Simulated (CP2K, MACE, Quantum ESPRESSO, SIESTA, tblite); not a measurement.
# Pressure against volume in I-43d (COD entry) Si3N4, size series (28 atoms), CP2K double zeta, PBE

The cell holds 28 atoms: 12 Si and 16 N. Its edges and angles: a = 6.475 Å, b = 6.475 Å, c = 6.475 Å, α = 90.0°, β = 90.0°, γ = 90.0°. It derives from Si3N4 (I-43d (measured, COD)), repeated 1×1×1. I-43d (COD entry) Si3N4 (cell 6.475, 6.475, 6.475, 90, 90, 90), 1 x 1 x 1 conventional cells; every coordinate displaced by a Gaussian of 0.03 Å. Then the atoms were relaxed with MACE MPA-0 medium in the fixed cell.

Calculated with CP2K 2026.2: PBE; DZVP-MOLOPT-SR, GTH-PBE potentials, 600 Ry; k-points Γ. The unchanged cell has V0 = 9.6940 Å³ an atom and P0 = 3.962 GPa. It is scaled evenly, with fractional positions held.

| volume (Å³/atom) | pressure (GPa) |
| --- | --- |
| 9.1123 | ? |
| 9.4031 | 12.67 |
| 9.9848 | -3.570 |
| 10.276 | -10.07 |

**Question.** Fit a second-order expansion in ln V to the rows given and extrapolate to the withheld row.

**Working.**

To second order in u = ln(V/V0), P = P0 − B u + ½ B B′ u², with B the bulk modulus at V0 and B′ its pressure derivative. So v = (P − P0)/u is a line in u, with intercept −B and slope ½ B B′.

```
         u   v (GPa)
-0.0304592  -285.776
 0.0295588  -254.804
 0.0582689  -240.844
```

With n = 3: mean u = 0.0191228, mean v = -260.474, Σ(u − ū)² = 0.0040997, Σ(u − ū)(v − v̄) = 2.0821. Slope b = 2.0821 / 0.0040997 = 507.87; intercept a = v̄ − b ū = -270.19.

So B = 270 GPa and B′ = 2b/B = 3.8. At the withheld volume u = -0.06188, v = a + b u = -301.6 GPa, and P = P0 + u v.

Prediction at 9.1123: 22.62 GPa. The run gave 22.74 GPa, so the fit is low by 0.11 GPa (0.49 % of the value).

B′ = 3.8 rests on three points. Among the rows given, the largest miss of the fit is at 10.276, by 0.015 GPa (0.044 % of the range of the table).

Limits: Static cells at zero temperature, with the cell shape held.

Wall times in the study that this comes from, which may hold more runs than are used here (Si3N4, 28 atoms), on shared hosts:

| program | run | level | k-mesh | basis | hardware | runs | wall time |
| --- | --- | --- | --- | --- | --- | --- | --- |
| CP2K | single point | PBE | 1×1×1 | DZVP-MOLOPT-SR-GTH | 2 threads of Arm Neoverse V2 | 5 | 36 to 40 s each |

[Logs are printed without paths, hosts, clocks, repeated set-up lines and the standing remarks that a program may print on its own settings, such as how far it seeks lower states.]

[Hosts, paths, dates, database ids (printed as entryN), source tags and the programs' standing remarks are cut or masked in the printed files.]

[This study's Quantum ESPRESSO runs used version 7.5.]
